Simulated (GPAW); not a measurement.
# A GW run on SnTe (Fm-3m) in GPAW, with inputs changed

What do changed inputs do to GW on SnTe (Fm-3m)?

Main program and level: GPAW 26.7.0; PBE and many-body steps on it, plane waves.

The database entry behind the starting cell differs from later determinations by our own check (about 0.3 % short), so it need not match the best structure at ambient conditions.

### Step 1. The structure

The structure is cubic, space group Fm-3m (No. 225). The conventional cell has a = 6.302 Å, b = 6.302 Å, c = 6.302 Å, α = 90.00°, β = 90.00°, γ = 90.00°. Sn has 6 Te at 3.15 Å nearest. Nearest to Te lie 6 Sn at 3.15 Å. Farther neighbours and most contacts between anions are not listed.

Coordinates:

```cif
data_structure
_symmetry_space_group_name_H-M 'Fm-3m'
_symmetry_Int_Tables_number 225
_cell_length_a 6.3017
_cell_length_b 6.3017
_cell_length_c 6.3017
_cell_angle_alpha 90.000
_cell_angle_beta 90.000
_cell_angle_gamma 90.000
_cell_volume 250.25
loop_
_atom_site_label
_atom_site_type_symbol
_atom_site_symmetry_multiplicity
_atom_site_Wyckoff_symbol
_atom_site_fract_x
_atom_site_fract_y
_atom_site_fract_z
_atom_site_occupancy
Sn1 Sn 4 a 0.00000 0.00000 0.00000 1
Te1 Te 4 b 0.50000 0.00000 0.00000 1
```

The cell and positions come from the Crystallography Open Database and are kept as given unless a step says otherwise. Spin-orbit coupling is left out unless a step names it.

### Step 2. Base

This step: GPAW 26.7.0; G0W0 on PBE, plane waves, PAW.

G0W0 replaces the xc potential by the self-energy, built once from these orbitals. Only a window of levels is corrected, while the sums run over the empty bands that the input names.

Contents of run.py:

```python
import json
import numpy as np
from gpaw.mpi import world
from gpaw.response.g0w0 import G0W0

gw = G0W0('full.gpw',
    filename='gw',
    kpts=[0, 7],
    bands=(8, 12),
    ecut=150,
    nbands=260,
    integrate_gamma='WS',
    mpa={'npoles': 4, 'wrange': [0, 40], 'varpi': 20.0, 'eta0': 0.01, 'eta_rest': 1.0, 'alpha': 1})
gw.calculate()
res = {mode: {k: v for k, v in r.items() if k != 'sigma_eskwn'}
       for mode, r in gw.all_results.items()}

if world.rank == 0:
    with open('result.json', 'w') as f:
        json.dump(res, f, default=lambda x: x.tolist())
```

Launch:

```sh
$ mpirun -n 8 gpaw python run.py
```

Numbers of over 12 decimals in the logs are rounded to 6 here.

Output:

```text
Using integrator: PointIntegrator
FrequencyGridDescriptor(from 0.000+0.010j to 40.000+20.000j eV, 8 points)
Nonperiodic BCs:  [False False False]
Using integrator: PointIntegrator
FrequencyGridDescriptor(from 0.000+0.010j to 40.000+20.000j eV, 8 points)
Nonperiodic BCs:  [False False False]
  ___  _ _ _
 |   || | | |
 | | || | | |
 |__ ||_____|
 |___|

BZ k-points: Symmetries present (total): 48

  [... matrices ...]
64 k-points: 4 x 4 x 4 Monkhorst-Pack grid + [1/8,1/8,1/8]
8 k-points in the irreducible part of the Brillouin zone
       k-points in crystal coordinates                weights
   0:     0.00000000    0.00000000    0.00000000          1/64
   1:     0.25000000    0.25000000    0.00000000          6/64
   2:     0.25000000    0.25000000    0.25000000          8/64
   3:     0.50000000    0.25000000   -0.25000000          6/64
   4:     0.50000000    0.25000000    0.25000000         12/64
   5:     0.50000000    0.50000000    0.00000000          3/64
   6:     0.50000000    0.50000000    0.25000000         24/64
   7:     0.50000000    0.50000000    0.50000000          4/64

Distributing spins, k-points and bands (1 x 2 x 4) over 8 processes
Number of blocks: 1

Quasi particle states:
k-points (IBZ indices): [0, 7]
Band range: (8, 12)
  [... matrices ...]
Computational parameters:
Plane wave cut-off: 150 eV
Number of bands: 260
Coulomb cutoff: None
Broadening: 0.1 eV

fxc modes: GW
Kernel: RPA
Using multipole approximation:
  Number of poles: 4
  Energy range: Re(E[-1]) = 1.470 Hartree
  Imaginary range: Im(E[-1]) = 0.735 Hartree
  Imaginary shift: Im(E[1]) = 0.037 Hartree
  Imaginary Origin shift: Im(E[0])= 0.000 Hartree
Summing all q:

Calculating screened Coulomb potential
No Coulomb truncation
FrequencyGridDescriptor(from 0.000+0.010j to 40.000+20.000j eV, 8 points)
Removing empty qpoint cache files...

Calculating chi0 body with:
    Ground state adapter containing:
    Number of spins: 1
    Number of kpoints: 64
    Number of irreducible kpoints: 8
    Number of completely occupied states: 10
    Number of partially occupied states: 10
    Occupied states memory: 2.109375 M / cpu

    Linear response parametrization:
    q_c: [0.0, 0.0, 0.0]
    Number of frequency points: 8
    Planewave cutoff: 150.0
    Number of bands: 260
    Number of planewaves: 259
    Broadening (eta): 1e-06
    comm.size: 8
    kncomm.size: 8
    blockcomm.size: 1

    Memory estimate of potentially large arrays:
        chi0_wGG: 8.188599 M / cpu
Integrating chi0 body.

Symmetries of q_c:
    Direct symmetries (Uq -> q): 48
    Indirect symmetries (TUq -> q): 0
In total 48 allowed symmetries.

  [... matrices ...]
8 groups of equivalent kpoints. 87.5% reduction.

Integral kind: response function
Integrating chi0 head and wings.

Symmetries of q_c:
    Direct symmetries (Uq -> q): 48
    Indirect symmetries (TUq -> q): 0
In total 48 allowed symmetries.

  [... matrices ...]
8 groups of equivalent kpoints. 87.5% reduction.

Integral kind: response function wings

Calculating chi0 body with:
    Ground state adapter containing:
    Number of spins: 1
    Number of kpoints: 64
    Number of irreducible kpoints: 8
    Number of completely occupied states: 10
    Number of partially occupied states: 10
    Occupied states memory: 2.109375 M / cpu

    Linear response parametrization:
[... the further q-points ...]

Results:
f:      Occupation numbers
eps:     KS-eigenvalues [eV]
vxc:     KS vxc [eV]
exx:     Exact exchange [eV]
sigma:   Self-energies [eV]
dsigma:  Self-energy derivatives
Z:       Renormalization factors
qp:      QP-energies [eV]

k-point 0 (0): (0.000, 0.000, 0.000)                GW
band       f     eps     vxc     exx   sigma  dsigma       Z      qp
                                                                   GW
   8   1.000   4.305 -13.355 -15.236   1.476  -0.369   0.731   4.009
   9   1.000   4.305 -13.355 -15.236   1.476  -0.369   0.731   4.009
  10   0.000   9.802 -12.782  -7.997  -4.870  -0.395   0.717   9.741
  11   0.000   9.802 -12.782  -7.997  -4.870  -0.395   0.717   9.741

k-point 1 (7): (0.500, 0.500, 0.500)                GW
band       f     eps     vxc     exx   sigma  dsigma       Z      qp
                                                                   GW
   8   1.000   4.645 -13.655 -15.312   1.245  -0.351   0.740   4.340
   9   1.000   6.467 -11.454 -10.547  -1.115  -0.310   0.764   6.308
  10   0.000   6.573 -14.338 -12.059  -2.353  -0.321   0.757   6.516
  11   0.000   6.817 -11.564  -8.539  -3.271  -0.323   0.756   6.631
```

Wall time 2.9 min (8 MPI ranks of Intel Xeon at 2.60GHz (Ice Lake), shared host); peak memory 3.2 GiB; 23 min of CPU time.

Numbers from this step:

```
G0W0 gap on the points computed              : 0.2080 eV
least direct G0W0 gap on the computed points : 0.2080 eV
Z at the valence top                         : 0.7635
Z at the conduction bottom                   : 0.7569
starting gap on the mesh                     : 0.1055 eV
k of the valence top                         : 0.5, 0.5, 0.5
k of the conduction bottom                   : 0.5, 0.5, 0.5
```

The gap on the mesh goes from 0.11 eV to 0.21 eV, a correction of +0.10 eV.

### Step 3. Number of poles

run.py: that of step 2 with these lines changed.

```diff
@@ -12,3 +12,3 @@
     integrate_gamma='WS',
-    mpa={'npoles': 4, 'wrange': [0, 40], 'varpi': 20.0, 'eta0': 0.01, 'eta_rest': 1.0, 'alpha': 1})
+    mpa={'npoles': 6, 'wrange': [0, 60], 'varpi': 20.0, 'eta0': 0.01, 'eta_rest': 1.0, 'alpha': 1})
 gw.calculate()
```

Launch:

```sh
$ mpirun -n 8 gpaw python run.py
```

Output:

```text
Using integrator: PointIntegrator
FrequencyGridDescriptor(from 0.000+0.010j to 60.000+20.000j eV, 12 points)
Nonperiodic BCs:  [False False False]
Using integrator: PointIntegrator
FrequencyGridDescriptor(from 0.000+0.010j to 60.000+20.000j eV, 12 points)
Nonperiodic BCs:  [False False False]
  ___  _ _ _
 |   || | | |
 | | || | | |
 |__ ||_____|
 |___|

BZ k-points: Symmetries present (total): 48

  [... matrices ...]
64 k-points: 4 x 4 x 4 Monkhorst-Pack grid + [1/8,1/8,1/8]
8 k-points in the irreducible part of the Brillouin zone
       k-points in crystal coordinates                weights
   0:     0.00000000    0.00000000    0.00000000          1/64
   1:     0.25000000    0.25000000    0.00000000          6/64
   2:     0.25000000    0.25000000    0.25000000          8/64
[...]
6:     0.50000000    0.50000000    0.25000000         24/64
   7:     0.50000000    0.50000000    0.50000000          4/64

Distributing spins, k-points and bands (1 x 2 x 4) over 8 processes
Number of blocks: 1

Quasi particle states:
k-points (IBZ indices): [0, 7]
Band range: (8, 12)
  [... matrices ...]
Computational parameters:
Plane wave cut-off: 150 eV
Number of bands: 260
Coulomb cutoff: None
Broadening: 0.1 eV

fxc modes: GW
Kernel: RPA
Using multipole approximation:
  Number of poles: 6
  Energy range: Re(E[-1]) = 2.205 Hartree
  Imaginary range: Im(E[-1]) = 0.735 Hartree
  Imaginary shift: Im(E[1]) = 0.037 Hartree
  Imaginary Origin shift: Im(E[0])= 0.000 Hartree
Summing all q:

Calculating screened Coulomb potential
No Coulomb truncation
FrequencyGridDescriptor(from 0.000+0.010j to 60.000+20.000j eV, 12 points)
Removing empty qpoint cache files...

Calculating chi0 body with:
    Ground state adapter containing:
    Number of spins: 1
[...]
Number of frequency points: 12
    Planewave cutoff: 150.0
    Number of bands: 260
    Number of planewaves: 259
    Broadening (eta): 1e-06
    comm.size: 8
    kncomm.size: 8
    blockcomm.size: 1

    Memory estimate of potentially large arrays:
        chi0_wGG: 12.282898 M / cpu
Integrating chi0 body.

Symmetries of q_c:
    Direct symmetries (Uq -> q): 48
    Indirect symmetries (TUq -> q): 0
In total 48 allowed symmetries.

  [... matrices ...]
8 groups of equivalent kpoints. 87.5% reduction.

Integral kind: response function
Integrating chi0 head and wings.

Symmetries of q_c:
    Direct symmetries (Uq -> q): 48
    Indirect symmetries (TUq -> q): 0
In total 48 allowed symmetries.

  [... matrices ...]
8 groups of equivalent kpoints. 87.5% reduction.

Integral kind: response function wings

Calculating chi0 body with:
    Ground state adapter containing:
    Number of spins: 1
    Number of kpoints: 64
    Number of irreducible kpoints: 8
    Number of completely occupied states: 10
    Number of partially occupied states: 10
    Occupied states memory: 2.109375 M / cpu

    Linear response parametrization:
[... the further q-points ...]

Results:
f:      Occupation numbers
eps:     KS-eigenvalues [eV]
vxc:     KS vxc [eV]
exx:     Exact exchange [eV]
sigma:   Self-energies [eV]
dsigma:  Self-energy derivatives
Z:       Renormalization factors
qp:      QP-energies [eV]

k-point 0 (0): (0.000, 0.000, 0.000)                GW
band       f     eps     vxc     exx   sigma  dsigma       Z      qp
                                                                   GW
   8   1.000   4.305 -13.355 -15.236   1.462  -0.387   0.721   4.003
   9   1.000   4.305 -13.355 -15.236   1.462  -0.387   0.721   4.003
  10   0.000   9.802 -12.782  -7.997  -4.921  -0.413   0.708   9.705
[...]
k-point 1 (7): (0.500, 0.500, 0.500)                GW
band       f     eps     vxc     exx   sigma  dsigma       Z      qp
                                                                   GW
[...]
10   0.000   6.573 -14.338 -12.059  -2.413  -0.336   0.748   6.472
  11   0.000   6.817 -11.564  -8.539  -3.319  -0.338   0.747   6.598
```

It took 3.8 min on 8 MPI ranks; peak memory 4.5 GiB; 31 min of CPU time.

This step gave:

```yaml
g0w0_gap_on_the_points_computed: 0.1751 eV
least_direct_g0w0_gap_on_the_computed_points: 0.1751 eV
z_at_the_valence_top: 0.7542
z_at_the_conduction_bottom: 0.7485
starting_gap_on_the_mesh: 0.1055 eV
k_of_the_valence_top: 0.5, 0.5, 0.5
k_of_the_conduction_bottom: 0.5, 0.5, 0.5
```

Against G0W0 in GPAW (4×4×4 mesh, 260 bands, screening to 150 eV, multipole), the gap moves by −0.033 eV.

### Step 4. Side by side

Times are wall times on 8 MPI ranks of Intel Xeon at 2.60GHz (Ice Lake), shared host, good to a factor of about two.

| run | mesh | bands | screening cutoff (eV) | DFT gap (eV) | gap on the mesh (eV) | direct (eV) | time |
| --- | --- | --- | --- | --- | --- | --- | --- |
| base | 4×4×4 | 260 | 150 | 0.105 | 0.208 | 0.208 | 2.9 min |
| number of poles | 4×4×4 | 260 | 150 | 0.105 | 0.175 | 0.175 | 3.8 min |

### Step 5. What came out

* base: 0.208 eV
* number of poles: 0.175 eV
* known limits: not at the basis limit; model gap, bands may invert with spin-orbit coupling; no spin-orbit coupling; coarse k mesh

In words: Number of poles: −0.033 eV against base. Bands and cutoff are finite, so the gap is not at the basis limit. The miss can reach some tenths of an eV and take either sign; the mesh is an error of its own. These stock PAW sets were not made for GW; the filled d or f shell of Te lies in the frozen core, which bears on start and correction. In the G0W0 runs levels were corrected at 2 k points alone, so a gap called «on the mesh» is the least over those, and an edge elsewhere would be missed. The 4×4×4 mesh is coarse for this cell, which bears on the long-range parts of exchange and screening. With atoms this heavy and so narrow a gap, spin-orbit coupling can invert the bands. These scalar-relativistic gaps are then model values, not to be set against experiment, and a spin-orbit change taken from DFT can't simply be added.

[Paths, hosts, dates, memory and timing lines, banners, echoed tables and standing remarks are left out of the program output.]

[Logs are printed without paths, hosts, clocks, repeated set-up lines and the standing remarks that a program may print on its own settings, such as how far it seeks lower states.]

[Runs of the session that timed out or met a known fault of the program may be left out.]

[Hosts, paths, dates, database ids (printed as entryN), source tags and the programs' standing remarks are cut or masked in the printed files.]
